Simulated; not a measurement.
System: LuP (Fm-3m), space group Fm-3m.

```
Lu P
1.0
     0.00000    2.72357    2.72357
     2.72357    0.00000    2.72357
     2.72357    2.72357    0.00000
Lu P
1 1
Cartesian
  0.0000 0.0000 0.0000
  2.7236 2.7236 2.7236
```

Method: DFT PBEsol, scalar-relativistic, plane waves, PAW. Settings: cutoff 420 eV, 12×12×12 k-mesh, 2×2×2 q-mesh, Methfessel-Paxton occupations, smearing width 0.15 eV. With no gap, or one that is small against the smearing, the frequencies hang on the k mesh and the smearing, most of all near Kohn anomalies. Spin-orbit coupling is left out, which can matter for the heavy elements here. A phonon run warned that its eigensolver left some bands unconverged in a pass.

Patterns of degenerate modes are one choice out of their space.

What does the calculation give for the vibrational modes at Γ?

2 atoms give 6 modes, of which three are translations at zero and 3 are optical. In the optical mode the centre of mass rests, so P takes the share M(Lu)/(M(P) + M(Lu)) = 85 % of the kinetic energy. The highest mode in this list at Γ lies at 257.5 cm⁻¹.

The modes at Γ (shares of kinetic energy by element, %):

| mode | frequency (cm⁻¹) | symmetry | Lu % | P % |
| --- | --- | --- | --- | --- |
| 1 | 0.0 | acoustic | 85 | 15 |
| 2 | 0.0 | acoustic | 85 | 15 |
| 3 | 0.0 | acoustic | 85 | 15 |
| 4 | 257.5 | T1u | 15 | 85 |
| 5 | 257.5 | T1u | 15 | 85 |
| 6 | 257.5 | T1u | 15 | 85 |

Displacements in mode 4 (257.5 cm⁻¹), the largest set to 1:
```
Lu1  0.00  0.00 -0.18
P2   0.00 -0.01  1.00
```

Run time: 45 s on 4 threads of Arm Neoverse V2, shared host (DFPT phonons, PBEsol, LuP, 2 atoms, k-mesh 12×12×12, cutoff 420 eV, q-mesh 2×2×2).

[Logs are printed without paths, hosts, clocks, repeated set-up lines and the standing remarks that a program may print on its own settings, such as how far it seeks lower states.]

[Hosts, paths, dates, database ids (printed as entryN), source tags and the programs' standing remarks are cut or masked in the printed files.]
